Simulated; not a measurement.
Records of electronic-structure calculations.

```
! title: Tc (P6_3/mmc): converging λ and the resistivity
! method: DFT PBE, scalar-relativistic, plane waves, PAW
! program: unnamed code
! settings of one run: cutoff 500 eV, 15×15×8 k-mesh, Methfessel-Paxton occupations, smearing width 0.2 eV, 18×18×8 scattering mesh, masses initial Tc: 97.907 amu, 3×3×2 q-mesh
! cost: 17 runs, 16 min in all on 4 threads of Arm Neoverse V2, shared host (the runs of this entry)
! notes: The resistivity is not converged: the component that moves most changes by 44 % between the two finest meshes at 300 K. In the run quoted no mode is imaginary at the wavevectors of the 3×3×2 mesh; another run of the session found or stopped at an imaginary mode. Only scattering by harmonic phonons counts; impurities, grain boundaries and thermal expansion are left out.
! run: PBE, q 3×3×2, k 15×15×8, scattering 18×18×8 (k mesh 15×15×8)
! coupling constant λ: 0.961
! log mean phonon energy ħω_log: 16.5 meV
! states at the Fermi level: 0.942 states/eV/spin/cell
! resistivity at 300 K: 17.6, 17.6, 12.2 μΩ cm (xx, yy, zz)
! Drude plasma energy: 7.42, 7.42, 9.31 eV (xx, yy, zz)
! resistivity times mean free path: 5.82, 5.82, 3.78 × 10⁻¹⁶ Ω m² (xx, yy, zz)
! Hall coefficient at 300 K: 18, 18, 15 (field along x, y, z) × 10⁻¹¹ m³/C
! change between its two finest scattering meshes: λ 6 %, resistivity at 300 K 44 %
! time of that run: 5.8 min
CELL_PARAMETERS angstrom
2.75117 0.00000 0.00000
-1.37558 2.38258 0.00000
0.00000 0.00000 4.40327
ATOMIC_POSITIONS crystal
Tc 0.33333 0.66667 0.25000
Tc 0.66667 0.33333 0.75000
```

[Logs are printed without paths, hosts, clocks, repeated set-up lines and the standing remarks that a program may print on its own settings, such as how far it seeks lower states.]

[Hosts, paths, dates, database ids (printed as entryN), source tags and the programs' standing remarks are cut or masked in the printed files.]
